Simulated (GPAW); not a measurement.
# A GW run on GaN (P6_3mc) in GPAW, with inputs changed

What do changed inputs do to GW on GaN (P6_3mc)?

Program: GPAW 26.7.0. Level of theory: PBE and many-body steps on it, plane waves. Results are calculated unless marked as measured.

Report form: the programs' logs are mostly left out.

The database entry behind the starting cell differs from later determinations by our own check (about 0.3 % short, ideal inner coordinate), so it need not match the best structure at ambient conditions.

**1. The structure**

It takes space group P6_3mc (No. 186, hexagonal). Conventional cell: a = 3.180 Å, b = 3.180 Å, c = 5.166 Å, α = 90.00°, β = 90.00°, γ = 120.00°. Nearest to Ga lie 4 N at 1.94 to 1.95 Å. N has 4 Ga at 1.94 to 1.95 Å nearest. Farther neighbours and most contacts between anions are not listed.

Coordinates:

```cif
data_structure
_symmetry_space_group_name_H-M 'P6_3mc'
_symmetry_Int_Tables_number 186
_cell_length_a 3.1800
_cell_length_b 3.1800
_cell_length_c 5.1660
_cell_angle_alpha 90.000
_cell_angle_beta 90.000
_cell_angle_gamma 120.000
_cell_volume 45.24
loop_
_atom_site_label
_atom_site_type_symbol
_atom_site_symmetry_multiplicity
_atom_site_Wyckoff_symbol
_atom_site_fract_x
_atom_site_fract_y
_atom_site_fract_z
_atom_site_occupancy
Ga1 Ga 2 b 0.33333 0.66667 0.00000 1
N1 N 2 b 0.33333 0.66667 0.37500 1
```

The cell and positions come from the Crystallography Open Database and are kept as given unless a step says otherwise.

**2. Base**

This step: GPAW 26.7.0; G0W0 on PBE, plane waves, PAW.

G0W0 replaces the xc potential by the self-energy, built once from these orbitals. Only a window of levels is corrected, while the sums run over the empty bands that the input names.

Contents of run.py:

```python
import json
import numpy as np
from gpaw.mpi import world
from gpaw.response.g0w0 import G0W0

gw = G0W0('full.gpw',
    filename='gw',
    kpts=[0],
    bands=(6, 10),
    ecut=80,
    nbands=73,
    integrate_gamma='WS',
    ppa=True)
gw.calculate()
res = {mode: {k: v for k, v in r.items() if k != 'sigma_eskwn'}
       for mode, r in gw.all_results.items()}

if world.rank == 0:
    with open('result.json', 'w') as f:
        json.dump(res, f, default=lambda x: x.tolist())
```

Run with:

```bash
$ mpirun -n 4 gpaw python run.py
```

Wall time 12 s (4 MPI ranks of Arm Neoverse V1, shared host); peak memory 0.95 GiB.

Numbers from this step:

* G0W0 gap on the points computed: 3.372 eV
* least direct G0W0 gap on the computed points: 3.372 eV
* Z at the valence top: 0.7867
* Z at the conduction bottom: 0.8174
* starting gap on the mesh: 2.050 eV
* k of the valence top: 0, 0, 0
* k of the conduction bottom: 0, 0, 0

The gap on the mesh goes from 2.05 eV to 3.37 eV, a correction of +1.32 eV.

**3. Treatment of q = 0**

run.py: that of step 2 with these lines changed.

```diff
@@ -11,3 +11,3 @@
     nbands=73,
-    integrate_gamma='WS',
+    integrate_gamma='sphere',
     ppa=True)
```

Run with:

```bash
$ mpirun -n 4 gpaw python run.py
```

It took 11 s on 4 MPI ranks; peak memory 0.94 GiB.

Numbers from this step:

* G0W0 gap on the points computed: 2.883 eV
* least direct G0W0 gap on the computed points: 2.883 eV
* Z at the valence top: 0.7772
* Z at the conduction bottom: 0.8082
* starting gap on the mesh: 2.050 eV
* k of the valence top: 0, 0, 0
* k of the conduction bottom: 0, 0, 0

Against G0W0 in GPAW (3×3×4 mesh, 73 bands, screening to 80 eV, Godby-Needs plasmon pole), the gap moves by −0.488 eV.

**4. Low response cutoff**

run.py: that of step 3 with these lines changed.

```diff
@@ -9,5 +9,5 @@
     bands=(6, 10),
-    ecut=80,
+    ecut=30,
     nbands=73,
-    integrate_gamma='sphere',
+    integrate_gamma='WS',
     ppa=True)
```

Run with:

```bash
$ mpirun -n 4 gpaw python run.py
```

The job ended after 12 s (4 MPI ranks; peak memory 0.94 GiB).

This step gave:

| Property | Result |
| --- | --- |
| G0W0 gap on the points computed | 3.034 eV |
| least direct G0W0 gap on the computed points | 3.034 eV |
| Z at the valence top | 0.8022 |
| Z at the conduction bottom | 0.8290 |
| starting gap on the mesh | 2.050 eV |
| k of the valence top | 0, 0, 0 |
| k of the conduction bottom | 0, 0, 0 |

**5. Fit frequency of the plasmon pole**

run.py: that of step 4 with these lines changed.

```diff
@@ -9,6 +9,7 @@
     bands=(6, 10),
-    ecut=30,
+    ecut=80,
     nbands=73,
     integrate_gamma='WS',
-    ppa=True)
+    ppa=True,
+    E0=15.0)
 gw.calculate()
```

Run with:

```bash
$ mpirun -n 4 gpaw python run.py
```

It took 12 s on 4 MPI ranks; peak memory 0.95 GiB; 48 s of CPU time.

Numbers from this step:

```
G0W0 gap on the points computed              : 3.348 eV
least direct G0W0 gap on the computed points : 3.348 eV
starting gap on the mesh                     : 2.050 eV
k of the valence top                         : 0, 0, 0
k of the conduction bottom                   : 0, 0, 0
```

Against G0W0 in GPAW (3×3×4 mesh, 73 bands, screening to 80 eV, Godby-Needs plasmon pole), the gap moves by −0.023 eV.

**6. Fewer bands**

run.py: that of step 5 with these lines changed.

```diff
@@ -10,6 +10,5 @@
     ecut=80,
-    nbands=73,
+    nbands=12,
     integrate_gamma='WS',
-    ppa=True,
-    E0=15.0)
+    ppa=True)
 gw.calculate()
```

Run with:

```bash
$ mpirun -n 4 gpaw python run.py
```

It took 5.6 s on 4 MPI ranks; peak memory 0.87 GiB.

This step gave:

```yaml
g0w0_gap_on_the_points_computed: 3.877 eV
least_direct_g0w0_gap_on_the_computed_points: 3.877 eV
z_at_the_valence_top: 0.7833
z_at_the_conduction_bottom: 0.8254
starting_gap_on_the_mesh: 2.050 eV
k_of_the_valence_top: 0, 0, 0
k_of_the_conduction_bottom: 0, 0, 0
```

**7. Point off the mesh**

run.py: that of step 6 with these lines changed.

```diff
@@ -7,6 +7,6 @@
     filename='gw',
-    kpts=[0],
+    kpts=[[0.137, 0.291, 0]],
     bands=(6, 10),
     ecut=80,
-    nbands=12,
+    nbands=73,
     integrate_gamma='WS',
```

Run with:

```bash
$ mpirun -n 4 gpaw python run.py
```

It took 12 s on 4 MPI ranks; peak memory 0.54 GiB.

The run stopped with an error after 12 s.

The program's words: ValueError: Could not find k-point: [0.137, 0.291, 0]

The fault put into this input: point off the mesh.

**8. Correction for sheets without truncation**

run.py: that of step 7 with these lines changed.

```diff
@@ -7,3 +7,3 @@
     filename='gw',
-    kpts=[[0.137, 0.291, 0]],
+    kpts=[0],
     bands=(6, 10),
@@ -11,4 +11,5 @@
     nbands=73,
-    integrate_gamma='WS',
-    ppa=True)
+    integrate_gamma='sphere',
+    ppa=True,
+    q0_correction=True)
 gw.calculate()
```

Run with:

```bash
$ mpirun -n 4 gpaw python run.py
```

It took 12 s on 4 MPI ranks; peak memory 0.54 GiB.

The run stopped with an error after 12 s.

The fault put into this input: correction for sheets without truncation.

**9. The runs together**

Times are wall times on 4 MPI ranks of Arm Neoverse V1, shared host, good to a factor of about two.

```csv
run,mesh,bands,screening cutoff (eV),DFT gap (eV),gap on the mesh (eV),direct (eV),time
base,3×3×4,73,80,2.050,3.372,3.372,12 s
treatment of q = 0,3×3×4,73,80,2.050,2.883,2.883,11 s
low response cutoff,3×3×4,73,30,2.050,3.034,3.034,12 s
fit frequency of the plasmon pole,3×3×4,73,80,2.050,3.348,3.348,12 s
fewer bands,3×3×4,12,80,2.050,3.877,3.877,5.6 s
```

**10. What came out**

```
base                              : 3.372 eV
treatment of q = 0                : 2.883 eV
low response cutoff               : 3.034 eV
fit frequency of the plasmon pole : 3.348 eV
fewer bands                       : 3.877 eV
known limits                      : not at the basis limit; no spin-orbit coupling; coarse k mesh
```

Treatment of q = 0: −0.488 eV against base (keys changed: integrate_gamma). Low response cutoff: −0.337 eV against base (keys changed: ecut_chi). Fit frequency of the plasmon pole: −0.023 eV against base (keys changed: E0). Fewer bands: +0.506 eV against base (keys changed: nbands). Bands and cutoff are finite, so the gap is not at the basis limit. The miss can reach some tenths of an eV and take either sign; the mesh is an error of its own. These stock PAW sets were not made for GW; the filled d or f shell of Ga lies in the frozen core, which bears on start and correction. In the G0W0 runs levels were corrected at 1 k point alone, so a gap called «on the mesh» is the least over those, and an edge elsewhere would be missed. The 3×3×4 mesh is coarse for this cell, which bears on the long-range parts of exchange and screening. The many-body steps are scalar-relativistic: spin-orbit coupling is not in them.

[Paths, hosts, dates, memory and timing lines, banners, echoed tables and standing remarks are left out of the program output.]

[Logs are printed without paths, hosts, clocks, repeated set-up lines and the standing remarks that a program may print on its own settings, such as how far it seeks lower states.]

[Runs of the session that timed out or met a known fault of the program may be left out.]

[Hosts, paths, dates, database ids (printed as entryN), source tags and the programs' standing remarks are cut or masked in the printed files.]
